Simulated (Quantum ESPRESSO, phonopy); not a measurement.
# Volume dependence of the highest zone-centre phonon of ZrB₂: power law against soft-mode law

Zirconium diboride is a metallic ceramic meant for very high temperatures, and its vibrations soften as the lattice expands. Phonons are usually computed at only a few volumes, so any estimate of thermal expansion or of a line shift under pressure needs a law to connect them. Here two laws are drawn through five volumes for the highest zone-centre mode and tested on a sixth. The first attempt at the Grüneisen parameter contains an error, which a check exposes and which is then put right.

## Two laws for one mode

The mode Grüneisen parameter is defined by

γ = −d ln ω/d ln V

If γ is taken as constant, integration gives the power law

ω = ω₀(V/V₀)^(−γ)

With X = 100 ln(V/V₀) and Y = 100 ln(ω/ω₀), this is a straight line of slope −γ.

The rival starts from ω² as a force constant over a mass. Suppose the force constant is a short-range term that falls linearly with volume, less a long-range term that hardly changes. Then

ω² = ω₀²[1 − 2γ₀(V/V₀ − 1)]

This is Cochran's form, which vanishes at V/V₀ = 1 + 1/(2γ₀). His picture of competing forces belongs to ionic crystals; in metallic ZrB₂ the law serves only as a rival shape.

The two laws can share the same slope at V₀ and still differ in curvature. The power law has dγ/d ln V = 0, while differentiating the soft-mode law twice gives, at V₀,

dγ/d ln V = γ₀(1 + 2γ₀)

Under pressure, the definition B₀ = −dP/d ln V leads to

dω/dP = γω₀/B₀

## The computed frequencies

| quantity | symbol | value | unit | origin |
| --- | --- | --- | --- | --- |
| withheld volume over V₀ | v^* | 1.03 | – | setting of the series |
| frequency at V₀ | ω_0 | 784.82 | cm⁻¹ | computed [1] |
| frequency at 0.97 V₀ (first fitted row) | ω_a | 818.74 | cm⁻¹ | computed [1] |
| frequency at 1.05 V₀ (last fitted row) | ω_b | 731.61 | cm⁻¹ | computed [1] |

[1] Computed: Quantum ESPRESSO runs, post-processed by phonopy 4.10.0, DFT PBEsol, scalar-relativistic, plane waves, GBRV ultrasoft pseudopotentials.

The frequencies are harmonic and belong to the static lattice, with cell shape and atomic positions relaxed at each volume. V₀ is the volume of zero static pressure at this level of theory. A starting structure for one or more of the runs came from the Crystallography Open Database.

Fitted rows; u = X less its mean, w = Y less its mean; the sums of the last two columns are S_xx and S_xy (computed: Quantum ESPRESSO runs, post-processed by phonopy 4.10.0, DFT PBEsol, scalar-relativistic, plane waves, GBRV ultrasoft pseudopotentials):

| V/V₀ | ω (cm⁻¹) | P (GPa) | X | Y | u | w | u² | u·w |
| --- | --- | --- | --- | --- | --- | --- | --- | --- |
| 0.97 | 818.74 | 8.06 | −3.046 | 4.231 | −3.4082 | 4.7916 | 11.616 | −16.331 |
| 0.985 | 801.53 | 3.88 | −1.511 | 2.107 | −1.8732 | 2.6676 | 3.509 | −4.997 |
| 1 | 784.82 | −0.01 | 0.000 | 0.000 | −0.3622 | 0.5606 | 0.131 | −0.203 |
| 1.015 | 768.36 | −3.62 | 1.489 | −2.120 | 1.1268 | −1.5594 | 1.270 | −1.757 |
| 1.05 | 731.61 | −11.07 | 4.879 | −7.021 | 4.5168 | −6.4604 | 20.401 | −29.180 |
| sum |  |  | 1.811 | −2.803 |  |  | 36.927 | −52.468 |
| mean |  |  | 0.3622 | −0.5606 |  |  |  |  |

The least-squares slope is

b = S_xy/S_xx = (−52.468)/36.927 = −1.421

The intercept is left free:

a = Ȳ − bX̄ = −0.5606 − (−1.421) × 0.3622 = −0.0459

Residuals of the line, Y less (intercept + slope × X) (arithmetic):

| X | Y | line | residual |
| --- | --- | --- | --- |
| −3.046 | 4.231 | 4.2825 | −0.0515 |
| −1.511 | 2.107 | 2.1012 | 0.0058 |
| 0.000 | 0.000 | −0.0459 | 0.0459 |
| 1.489 | −2.120 | −2.1618 | 0.0418 |
| 4.879 | −7.021 | −6.9790 | −0.0420 |

The scatter is the root of the sum of squared residuals over n − 2 = 3:

s = √(Σrᵢ²/3) = 0.053

Both end rows lie below the line and the three middle rows above it. The curve of ln ω against ln V therefore bends downwards, which means that γ grows with volume.

## Grüneisen parameter, first attempt

What expansion weakens is the force constant, which goes as ω². The slope of ln ω² is twice that of ln ω, so

γ = −2b = −2 × (−1.421) = 2.84

The bulk modulus follows from the pressures on either side of V₀:

B₀ = −(−3.62 − 3.88)/ln(1.015/0.985) = 250 GPa

The pressure coefficient is then

dω/dP = 2.84 × 784.82/250 = 8.92 cm⁻¹/GPa

This can be checked directly against the table. Between 1.015 V₀ and 0.985 V₀ the pressure rises by 7.50 GPa and the frequency by about 33 cm⁻¹, or about 4.4 cm⁻¹/GPa. The tabulated frequencies change only half as fast as the result claims.

## The fault and its repair

The bulk modulus came from the same pressures, so the factor of two must lie in γ. The force constant does go as ω², but its exponent is 2γ. The definition refers to ln ω, whose slope is b itself:

γ = −b = 1.42

dω/dP = 1.42 × 784.82/250 = 4.46 cm⁻¹/GPa

This agrees with the direct estimate.

## Predicting the withheld volume

For v∗ = 1.03,

X∗ = 100 ln 1.03 = 2.956

The fitted power law gives

a + bX∗ = −0.0459 − 4.200 = −4.246

ω_pow = 784.82 × exp(−4.246/100) = 752.19 cm⁻¹

Its standard error of prediction, in per cent of ω, is

σ_pred = s√[1 + 1/n + (X∗ − X̄)²/S_xx]

σ_pred = 0.053 × √(1 + 1/5 + 0.1822) = 0.062

That is about 0.5 cm⁻¹. The scatter of computed rows is misfit and rounding, not random error, so this figure is a guide without a confidence level.

The soft-mode law is drawn through the first and last fitted rows:

c = (ω_b² − ω_a²)/(1.05 − 0.97) = (−1.351×10⁵)/0.08 = −1.689×10⁶ cm⁻²

ω_soft = √[731.61² + (−1.689×10⁶) × (1.03 − 1.05)] = √(731.61² + 33780) = 754.34 cm⁻¹

It would reach zero frequency at

v_c = 1.05 − 731.61²/(−1.689×10⁶) = 1.37

This is a far extrapolation and only measures how fast the force constant falls. Through v_c = 1 + 1/(2γ₀) it corresponds to γ₀ of about 1.4, so the two laws nearly agree on the Grüneisen parameter at V₀.

| quantity | estimate | reference | unit | estimate less reference |
| --- | --- | --- | --- | --- |
| frequency at 1.03 V₀, power law | 752.19 | 752.37 (a) | cm⁻¹ | −0.18 (−0.0 %) |
| the same, soft-mode law | 754.34 | 752.37 (a) | cm⁻¹ | +2.0 (+0.3 %) |

(a) Full calculation of the withheld volume, by Quantum ESPRESSO runs, post-processed by phonopy 4.10.0, DFT PBEsol, scalar-relativistic, plane waves, GBRV ultrasoft pseudopotentials.

## Which law is better

The power law predicts the withheld volume better. Its difference from the full calculation lies within the standard error and counts as agreement. The soft-mode law comes out 2.0 cm⁻¹ too high.

The contest is slightly uneven, because one law was fitted to five rows and the other pinned to two. A power law pinned to the same end rows would lie about 0.3 cm⁻¹ lower, as the end residuals show, and would miss by about −0.5 cm⁻¹. The ranking stands.

The soft-mode miss comes from too much curvature. With γ₀ near 1.4 that law requires dγ/d ln V of about 5. On the pinned comparison the computed frequency lies roughly a fifth of the way from the power law to the soft-mode law, which puts the computed value near 1. The slopes between successive computed volumes give about the same.

The test is an interpolation against the same level of theory. It judges the shape of the law, not the accuracy of PBEsol for real ZrB₂.

## Range of validity

A constant γ serves well from 0.97 to 1.05 V₀, or static pressures from about 8 to −11 GPa. With dγ/d ln V near 1, a power law matched at V₀ would be wrong by about 0.5 % in frequency, some 4 cm⁻¹, after a volume change of 10 %. Beyond the fitted range a quadratic term in X is the next step, and for strong compression new phonon calculations are needed.

The value of γ applies to hydrostatic changes. Uniaxial stress, or a film clamped to a substrate, requires separate derivatives for strain in the boron layers and across them.

On heating, γ describes only the shift caused by expansion. Phonon–phonon interaction also shifts the mode at fixed volume, and in a metal electron–phonon coupling can do so too. At high temperature these terms must be added before the result is compared with a measured line.

Measured cost of this study's runs, whether or not they are used above (Quantum ESPRESSO's pw.x, PBEsol, ZrB2, 3 atoms, cutoff 40 Ry), all on 8 MPI ranks of Arm Neoverse V1, shared host:

| run | k-mesh | runs | wall time |
| --- | --- | --- | --- |
| cell relaxation | 15×15×10 | 1 | 22 s |
| SCF | 16×16×10 | 6 | 5.4 to 6 s each |
| cell relaxation | 16×16×10 | 5 | 18 to 19 s each |

[This study's Quantum ESPRESSO runs used version 7.5.]
